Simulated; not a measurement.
# Mg_i (void) in SiC (P6_3mc), charge 0

How does the lattice of SiC (P6_3mc) respond to Mg_i (void) at charge 0, and which states lie at the filling edge? The model is a cell of 108 host atoms with 1 Mg put in.

Calculated with an electronic-structure code; plane-wave PAW DFT, r2SCAN; relaxation and single points of a defect supercell.

### 1. Set-up

The cell holds 109 atoms: 54 Si, 54 C and 1 Mg. Its edges and angles: a = 9.236 Å, b = 9.236 Å, c = 15.108 Å, α = 90.0°, β = 90.0°, γ = 120.0°. It derives from SiC (space group P6_3mc). Nearest the centre at fractional (0.111, 0.222, 0.437): Mg109 at 0.00 Å, Si5 at 2.01 Å, Si53 at 2.01 Å, Si17 at 2.01 Å, C8 at 2.01 Å, C56 at 2.01 Å, C20 at 2.01 Å, Si74 at 2.37 Å.

Screening for the image-charge correction: ε∞ = (7.09, 7.09, 7.35), ε0 = (10.43, 10.43, 10.95), computed on the host (DFPT, PBEsol, on the r2SCAN cell), and a cell off the functional's own equilibrium shifts the ionic part.

The cell's shortest repeat is 9.2 Å.

### 2. Geometry, r2SCAN

Random displacements of about 0.05 Å break the site symmetry at the start, so that the relaxation can reach a distorted minimum if there is one. Forces are taken at one point at (¼, ¼, ¼).

Contents of q0.relax/input.yaml:

```yaml
crystal:
  lattice:
    - [3.07866498, 0.0, 0.0]
    - [-1.53933249, 2.66620208, 0.0]
    - [0.0, 0.0, 15.1078644]
  atoms:
    - { symbol: Si, position: [0.33333333, 0.66666667, 0.8329854] }
    - { symbol: Si, position: [0.66666667, 0.33333333, 0.3329854] }
    - { symbol: Si, position: [0.66666667, 0.33333333, 0.66650102] }
    - { symbol: Si, position: [0.33333333, 0.66666667, 0.16650102] }
    - { symbol: Si, position: [0.0, 0.0, 0.49972248] }
    - { symbol: Si, position: [0.0, 0.0, 0.99972248] }
    - { symbol: C, position: [0.0, 0.0, 0.87436694] }
    - { symbol: C, position: [0.0, 0.0, 0.37436694] }
    - { symbol: C, position: [0.33333333, 0.66666667, 0.70799668] }
    - { symbol: C, position: [0.66666667, 0.33333333, 0.20799668] }
    - { symbol: C, position: [0.66666667, 0.33333333, 0.54152848] }
    - { symbol: C, position: [0.33333333, 0.66666667, 0.04152848] }
  supercell: [3, 3, 1]
  defects:
    - { interstitial: { symbol: Mg, position: [0.111111, 0.222222, 0.437048] } }
basis:
  ecutwfc: 500
  xc_grid: 2
hamiltonian:
  xc: r2scan
  pseudopotentials: { kind: paw, paw: { folder: soft_1 } }
kpoints:
  mp_grid: { grid: [1, 1, 1], shift: [0.25, 0.25, 0.25] }
scf:
  occupations: { method: fixed }
  max_iter: 100
output:
  forces: true
  charged_corrections:
    epsilon: [7.09, 7.09, 7.35]
    static_epsilon: [10.43, 10.43, 10.95]
relax:
  f_tol: 0.02
  max_steps: 80
  random_displacement: { amplitude: 0.05, seed: 440 }
checkpoint:
  write: "../q0.relax.run"
  compress: false
  write_wavefunctions: true
  write_every: 100000
```

Command:

```sh
> dft run input.yaml --threads 4 --pin off --max-ram 15073MiB --backend cpu --events-out ev --progress --plain --runs-dir out
```

Numbers of over 12 decimals in the logs are rounded to 6 here.

Output:

```text
[... repeated set-up lines and file paths are left out, and long positions are rounded to six places ...]
Engine: dft, aarch64-unknown-linux-gnu
Pseudopotentials: kind: paw
Pseudopotential: Si, paw, valence charge 4, recommended cutoff 500 eV (meta_gga), soft_1/Si.paw
Pseudopotential: C, paw, valence charge 4, recommended cutoff 500 eV (meta_gga), soft_1/C.paw
Pseudopotential: Mg, paw, valence charge 10, recommended cutoff 500 eV (meta_gga), soft_1/Mg.paw
Functional definition: r2SCAN
  parameter k0 = 0.174
  parameter k1 = 0.065
  parameter a1 = 4.9479
  exchange = r2scan_x(k0 = k0, k1 = k1, a1 = a1)
  correlation = r2scan_c
Crystal: 109 atoms, lattice volume = 1116.095 Å³
Basis set: ecut = 500 eV, 28399 PW (Γ), exchange–correlation on 144×144×240 points (8 copies of the dense FFT grid, shifted against one another)
Bands: 330, of which v1, the nominal top of the filled ones, is band 221 counted from 1 (220 counted from 0)
Symmetry: 1 space group operations
k-points: 1
Non-local potential: Si, projectors of the file, l = 0: 2, l = 1: 2, l = 2: 1
Non-local potential: C, projectors of the file, l = 0: 2, l = 1: 2, l = 2: 1
Non-local potential: Mg, projectors of the file, l = 0: 3, l = 1: 2, l = 2: 1
PAW form: soft (Blöchl's): semilocal exchange-correlation on the pseudo side does not see the compensation charge
PAW frozen core: Si, regenerated for the run's functional (the file was generated under x = pbe(κ = 0.804, μ = 0.219515), c = pbe(β = 0.066725))
PAW frozen core: C, regenerated for the run's functional (the file was generated under x = pbe(κ = 0.804, μ = 0.219515), c = pbe(β = 0.066725))
PAW frozen core: Mg, regenerated for the run's functional (the file was generated under x = pbe(κ = 0.804, μ = 0.219515), c = pbe(β = 0.066725))
PAW one-centre angular grid: Si, 302 points (default); XC on 160 Gauss nodes
PAW one-centre angular grid: C, 302 points (default); XC on 219 of its mesh's 2255 points in the sphere
PAW one-centre angular grid: Mg, 302 points (default); XC on 224 Gauss nodes
Initial density: superposition of atomic densities (chi_scale 0.1, normalization cell, long waves kept (reshape's long-wave potential 0.40 eV rms))
Initial wavefunctions: pseudopotential atomic-orbital guess
Functional: x = r2scan, c = r2scan; τ floored in thin density (d = 2e-4 eV/Å³)
SCF iter   1: F=—  HF=-50106.784364 eV  |F-HF|=—  |Δ(HF+E_count)|=         —  Δρ=1.32e-1  dr2=2.46e2  dr2_τ=2.73e1  ethr=3.10e-3  ⟨swp⟩=5.0  Hψ=1121  notcnv=0  defer=105
preconditioner: auto → Resta (q_TF=auto, 2.338 Å⁻¹)  ε∞=3.9  [insulator: Δε(μ)=0.663 eV  Ē_g=13.624 eV  n_scr=244 (ndim 8)  ℏωp=23.2 eV  f_vac=0.000  ε∞_Penn≈3.9]
SCF iter   2: F=—  HF=-50046.534276 eV  |F-HF|=—  |Δ(HF+E_count)|=    6.03e1  Δρ=4.88e-2  dr2=2.64e1  dr2_τ=2.68e0  ethr=3.10e-3  ⟨swp⟩=3.0  Hψ=684  notcnv=0  defer=106
SCF iter   3: F=—  HF=-50048.174243 eV  |F-HF|=—  |Δ(HF+E_count)|=    1.64e0  Δρ=1.96e-2  dr2=6.64e0  dr2_τ=1.02e-1  ethr=3.10e-3  ⟨swp⟩=3.0  Hψ=775  notcnv=0  defer=106
SCF iter   4: F=—  HF=-50048.473861 eV  |F-HF|=—  |Δ(HF+E_count)|=   3.00e-1  Δρ=8.39e-3  dr2=4.22e0  dr2_τ=3.53e-2  ethr=1.50e-3  ⟨swp⟩=3.0  Hψ=659  notcnv=0  defer=107
SCF iter   5: F=—  HF=-50048.228610 eV  |F-HF|=—  |Δ(HF+E_count)|=   2.45e-1  Δρ=2.23e-3  dr2=1.43e-1  dr2_τ=1.91e-3  ethr=9.54e-4  ⟨swp⟩=3.0  Hψ=229  notcnv=0  defer=107
SCF iter   6: F=—  HF=-50048.241099 eV  |F-HF|=—  |Δ(HF+E_count)|=   1.25e-2  Δρ=7.28e-4  dr2=1.63e-2  dr2_τ=2.48e-4  ethr=3.22e-5  ⟨swp⟩=4.0  Hψ=357  notcnv=0  defer=107
SCF iter   7: F=—  HF=-50048.242164 eV  |F-HF|=—  |Δ(HF+E_count)|=   1.07e-3  Δρ=2.36e-4  dr2=3.15e-3  dr2_τ=2.83e-5  ethr=3.69e-6  ⟨swp⟩=3.0  Hψ=338  notcnv=0  defer=107
SCF iter   8: F=—  HF=-50048.241750 eV  |F-HF|=—  |Δ(HF+E_count)|=   4.14e-4  Δρ=1.01e-4  dr2=9.32e-4  dr2_τ=3.79e-6  ethr=7.13e-7  ⟨swp⟩=2.0  Hψ=339  notcnv=0  defer=107
SCF iter   9: F=—  HF=-50048.241710 eV  |F-HF|=—  |Δ(HF+E_count)|=   3.99e-5  Δρ=2.71e-5  dr2=2.05e-5  dr2_τ=4.78e-7  ethr=2.11e-7  ⟨swp⟩=2.0  Hψ=350  notcnv=0  defer=107
SCF iter  10: F=-50048.241705 eV  HF=-50048.241709 eV  |F-HF|=3.65e-6  |Δ(HF+E_count)|=   1.10e-6  Δρ=8.58e-6  dr2=4.19e-6  dr2_τ=1.17e-7  ethr=2.26e-9  ⟨swp⟩=5.0  Hψ=940  notcnv=0
SCF 1 converged in 10 iterations: F = -50048.241705 eV  dr2 = 4.19e-6
  greatest PAW one-centre occupation: 1.000 electrons in one spin orbital (limit 2), on the Mg atom at site 108 (counted from 0), in its partial waves of l = 0
relax step   1: F+E_penalty+E_count = -50048.24170549 eV  Δ(F+E_penalty+E_count) = +0.000e0 eV  max|allowed force component| = 8.456e0 eV/Å  Δτ_max = 0.0000 Å  (10 SCF iters, dr2 threshold 1.00e-5 eV, accepted)
[... the SCF cycles and remarks between the steps are left out from here to the last step ...]
relax step   2: F+E_penalty+E_count = -50053.74198683 eV  Δ(F+E_penalty+E_count) = -5.500e0 eV  max|allowed force component| = 2.381e0 eV/Å  Δτ_max = 0.1955 Å  (7 SCF iters, dr2 threshold 1.00e-4 eV, accepted)
relax step   3: F+E_penalty+E_count = -50054.81633918 eV  Δ(F+E_penalty+E_count) = -1.074e0 eV  max|allowed force component| = 5.942e-1 eV/Å  Δτ_max = 0.1123 Å  (6 SCF iters, dr2 threshold 1.00e-4 eV, accepted)
relax step   4: F+E_penalty+E_count = -50054.75886001 eV  Δ(F+E_penalty+E_count) = +5.748e-2 eV  max|allowed force component| = 9.808e-1 eV/Å  Δτ_max = 0.1321 Å  (6 SCF iters, dr2 threshold 2.21e-5 eV, rejected (line search))
relax step   5: F+E_penalty+E_count = -50054.87004253 eV  Δ(F+E_penalty+E_count) = -5.370e-2 eV  max|allowed force component| = 1.075e-1 eV/Å  Δτ_max = 0.0521 Å  (8 SCF iters, accepted)
relax step   6: F+E_penalty+E_count = -50054.87259587 eV  Δ(F+E_penalty+E_count) = -2.553e-3 eV  max|allowed force component| = 5.852e-2 eV/Å  Δτ_max = 0.0041 Å  (6 SCF iters, dr2 threshold 7.22e-7 eV, accepted)
relax step   7: F+E_penalty+E_count = -50054.87588111 eV  Δ(F+E_penalty+E_count) = -3.285e-3 eV  max|allowed force component| = 6.615e-2 eV/Å  Δτ_max = 0.0112 Å  (7 SCF iters, accepted)
relax step   8: F+E_penalty+E_count = -50054.87759482 eV  Δ(F+E_penalty+E_count) = -1.714e-3 eV  max|allowed force component| = 7.331e-2 eV/Å  Δτ_max = 0.0044 Å  (6 SCF iters, dr2 threshold 1.30e-6 eV, accepted)
relax step   9: F+E_penalty+E_count = -50054.88015661 eV  Δ(F+E_penalty+E_count) = -2.562e-3 eV  max|allowed force component| = 7.801e-2 eV/Å  Δτ_max = 0.0134 Å  (6 SCF iters, dr2 threshold 5.38e-6 eV, accepted)
relax step  10: F+E_penalty+E_count = -50054.86436007 eV  Δ(F+E_penalty+E_count) = +1.580e-2 eV  max|allowed force component| = 1.958e-1 eV/Å  Δτ_max = 0.0319 Å  (6 SCF iters, dr2 threshold 6.09e-6 eV, rejected (line search))
relax step  11: F+E_penalty+E_count = -50054.88143185 eV  Δ(F+E_penalty+E_count) = -1.275e-3 eV  max|allowed force component| = 2.650e-2 eV/Å  Δτ_max = 0.0159 Å  (7 SCF iters, accepted)
SCF iter   1: F=—  HF=-50054.882014 eV  |F-HF|=—  |Δ(HF+E_count)|=         —  Δρ=1.76e-4  dr2=4.06e-4  dr2_τ=3.40e-4  ethr=8.57e-7  ⟨swp⟩=5.0  Hψ=627  notcnv=0  defer=107
SCF iter   2: F=—  HF=-50054.881972 eV  |F-HF|=—  |Δ(HF+E_count)|=   4.23e-5  Δρ=9.66e-5  dr2=1.05e-4  dr2_τ=7.58e-7  ethr=9.18e-8  ⟨swp⟩=2.0  Hψ=501  notcnv=0  defer=107
SCF iter   3: F=—  HF=-50054.881949 eV  |F-HF|=—  |Δ(HF+E_count)|=   2.27e-5  Δρ=3.17e-5  dr2=1.48e-4  dr2_τ=4.71e-7  ethr=2.37e-8  ⟨swp⟩=2.0  Hψ=388  notcnv=0  defer=105
SCF iter   4: F=—  HF=-50054.881969 eV  |F-HF|=—  |Δ(HF+E_count)|=   1.98e-5  Δρ=1.29e-5  dr2=2.90e-6  dr2_τ=6.26e-8  ethr=2.37e-8  ⟨swp⟩=2.0  Hψ=298  notcnv=0  defer=105
SCF iter   5: F=—  HF=-50054.881516 eV  |F-HF|=—  |Δ(HF+E_count)|=   4.53e-4  Δρ=4.02e-6  dr2=1.23e-7  dr2_τ=4.42e-9  ethr=6.56e-10  ⟨swp⟩=2.0  Hψ=350  notcnv=0  defer=105
SCF iter   6: F=-50054.881516 eV  HF=-50054.881516 eV  |F-HF|=8.59e-10  |Δ(HF+E_count)|=   7.06e-8  Δρ=8.85e-7  dr2=9.13e-9  dr2_τ=1.06e-9  ethr=2.26e-11  ⟨swp⟩=4.0  Hψ=950  notcnv=0
SCF 12 converged in 6 iterations: F = -50054.881516 eV  dr2 = 9.13e-9
relax step  12: F+E_penalty+E_count = -50054.88151647 eV  Δ(F+E_penalty+E_count) = -8.462e-5 eV  max|allowed force component| = 1.526e-2 eV/Å  Δτ_max = 0.0018 Å  (6 SCF iters, accepted)
NSCF: frozen V_eff on 1 k-points
the band table was solved once a step of the walk had ended and its energy, with any forces and stress, was formed, with the checks that follow a solve (1777 applications of the Hamiltonian). They found nothing against the state; [...]
iter 1 solved again at ethr=2.09e-12 eV; its pass at ethr=3.10e-3 eV (dr2=9.24e-9 eV) is discarded
SCF iter   1: F=—  HF=-50054.881516 eV  |F-HF|=—  |Δ(HF+E_count)|=         —  Δρ=8.86e-7  dr2=9.16e-9  dr2_τ=1.06e-9  ethr=2.09e-12  ⟨swp⟩=2.0  Hψ=1123  notcnv=0
SCF iter   2: F=-50054.881516 eV  HF=-50054.881516 eV  |F-HF|=1.13e-9  |Δ(HF+E_count)|=  8.51e-10  Δρ=4.61e-7  dr2=2.07e-9  dr2_τ=8.14e-11  ethr=2.07e-12  ⟨swp⟩=3.0  Hψ=701  notcnv=0
SCF 13 converged in 2 iterations: F = -50054.881516 eV  dr2 = 2.07e-9
NSCF: frozen V_eff on 1 k-points
the band table was solved once a step of the walk had ended and its energy, with any forces and stress, was formed, with the checks that follow a solve (1059 applications of the Hamiltonian). They found nothing against the state; [...]
SCF converged after 2 iterations
Free energy (F): -50054.881516 eV
Harris-Foulkes:  -50054.881516 eV  (|F-HF|=1.13e-9)
Internal energy: -50054.881516 eV  (E = F + TS)
E sigma→0 (E₀):  -50054.881516 eV
Fermi energy:    12.216962 eV
--- Per-component energies (eV) ---
  E_band       = 1097.021169
  E_kinetic    = 7301.636008
  E_local      = -7233.300758  (includes V_loc(G=0)·N_el)
  E_nonlocal   = 2576.574309
  E_hartree    = 2560.897786
  E_xc         = -5511.553226
  E_vxc        = -6411.146092  (∫ρ·V_xc dr)
  E_paw        = -33776.477273  (= ΣΔE_a)
  E_vpaw       = -557.682993  (= ΣTr[D̂ρ^β])
  E_aug_tail   = 0.000781  (compensation charges beyond the density's cutoff)
  E_vtau       = 299.144310  (kinetic-family band-sum trace: ∫τ·v_τ [+ j·A + Jᵃ·Aᵃ] dr)
  E_ewald      = -15967.167759
  E_core_change = -5.491385  (= ΣΔE_core)
  E_smearing   = -0.000000  (= −TS)
  E_closure    = 0.000000  (closes the sum)
  Σ components = -50054.881516   (vs F -50054.881516, Δ=0.00e0)
--- Forces (eV/Å), atoms counted from 1 ---
  atom   1  Si     0.00487386    -0.00115638    -0.00104604
  atom   2  Si    -0.00939382     0.00472890    -0.00398026
  [... 2 atoms left out ...]
  atom   5  Si    -0.00534124    -0.00621952    -0.00597670
  [... 2 atoms left out ...]
  atom   8  C     -0.00188465     0.01339704     0.00384986
  [... 5 atoms left out ...]
  atom  14  Si    -0.00147056     0.00400277     0.00621083
  [... 2 atoms left out ...]
  atom  17  Si     0.00266313    -0.00074085     0.00654751
  [... 2 atoms left out ...]
  atom  20  C     -0.00983107     0.01229695    -0.00385352
  [... 32 atoms left out ...]
  atom  53  Si     0.00008959     0.00609082    -0.00594203
  [... 2 atoms left out ...]
  atom  56  C     -0.00104479     0.00825563     0.00344961
  [... 17 atoms left out ...]
  atom  74  Si    -0.00364619    -0.00165686     0.00776906
  [... 34 atoms left out ...]
  atom 109  Mg     0.01466771    -0.01027770    -0.00455987
  max |Σ_I F_I| component: 5.00e-2 eV/Å
--- Band table (eV) ---
  k-point 0: bands = ["-68.3642", "-33.5127", "-33.5048", "-33.5007", [... 322 left out ...] "18.2336", "18.2807", "18.3199", "18.3372"]
--- Relaxed structure (12 steps of the walk, 10 accepted, 0 SCFs on fresh bases) ---
  F+E_penalty+E_count = -50054.88151647 eV   max|allowed force component| = 1.526e-2 eV/Å
  atoms:
    - { symbol: Si, position: [0.110526, 0.219501, 0.833402] }
    - { symbol: Si, position: [0.227948, 0.108917, 0.327936] }
    [... 2 atoms left out ...]
    - { symbol: Si, position: [-0.010097, -0.020165, 0.508732] }
    [... 2 atoms left out ...]
    - { symbol: C, position: [-0.002117, 0.000509, 0.374486] }
    [... 5 atoms left out ...]
    - { symbol: Si, position: [0.228273, 0.459165, 0.328082] }
    [... 2 atoms left out ...]
    - { symbol: Si, position: [-0.011698, 0.345118, 0.508640] }
    [... 2 atoms left out ...]
    - { symbol: C, position: [-0.001230, 0.339383, 0.374842] }
    [... 32 atoms left out ...]
    - { symbol: Si, position: [0.354599, 0.344060, 0.509293] }
    [... 2 atoms left out ...]
    - { symbol: C, position: [0.337315, 0.339883, 0.374913] }
    [... 17 atoms left out ...]
    - { symbol: Si, position: [0.877933, 0.108773, 0.327890] }
    [... 34 atoms left out ...]
    - { symbol: Mg, position: [0.111344, 0.225447, 0.435181] }
```

It took 6.8 min on 4 threads of Arm Neoverse V1, shared host; peak memory 3 GiB.

The steps of the relaxation:

```csv
step,energy less that of the first step (eV),largest force component (eV/Å)
1,0.0000,8.4563
2,-5.5003,2.3812
3,-6.5746,0.5942
4,-6.5172,0.9808
5,-6.6283,0.1075
6,-6.6309,0.0585
7,-6.6342,0.0661
8,-6.6359,0.0733
9,-6.6385,0.0780
10,-6.6227,0.1958
11,-6.6397,0.0265
12,-6.6398,0.0153
```

Relaxation steps 4, 10 were tried and not accepted.

The atoms that moved most (Å, from the sites as typed, ahead of the random displacement, the mean shift of all atoms taken out):

```csv
atom,dx,dy,dz,length
Si17,-0.161,0.094,0.130,0.228
Si53,0.148,0.086,0.140,0.222
Si5,0.001,-0.161,0.132,0.208
Si14,-0.011,0.118,-0.078,0.142
Si74,-0.089,-0.019,-0.081,0.122
C95,-0.078,0.048,0.062,0.111
Si2,0.065,-0.018,-0.081,0.105
C59,0.070,0.048,0.055,0.101
```

The largest force component ends at 0.0153 eV/Å, within the tolerance of 0.02 eV/Å. The energy fell by 6.64 eV, counted from the randomly displaced start.

Neighbours of Mg109 at the end:

```csv
atom,distance (Å)
C8,2.019
C56,2.024
C20,2.028
Si17,2.236
Si53,2.245
Si5,2.257
C23,2.359
C83,2.385
C11,2.394
```

(Part 1 of 2 ends here.)

[Logs are printed without paths, hosts, clocks, repeated set-up lines and the standing remarks that a program may print on its own settings, such as how far it seeks lower states.]

[Hosts, paths, dates, database ids (printed as entryN), source tags and the programs' standing remarks are cut or masked in the printed files.]

[A defect's name tells the site on which it was built; relaxed atoms can leave that site.]

[For some hosts the program warned that the k-mesh of the response run may be too coarse for force constants and the static dielectric constant; such warnings are not shown here.]
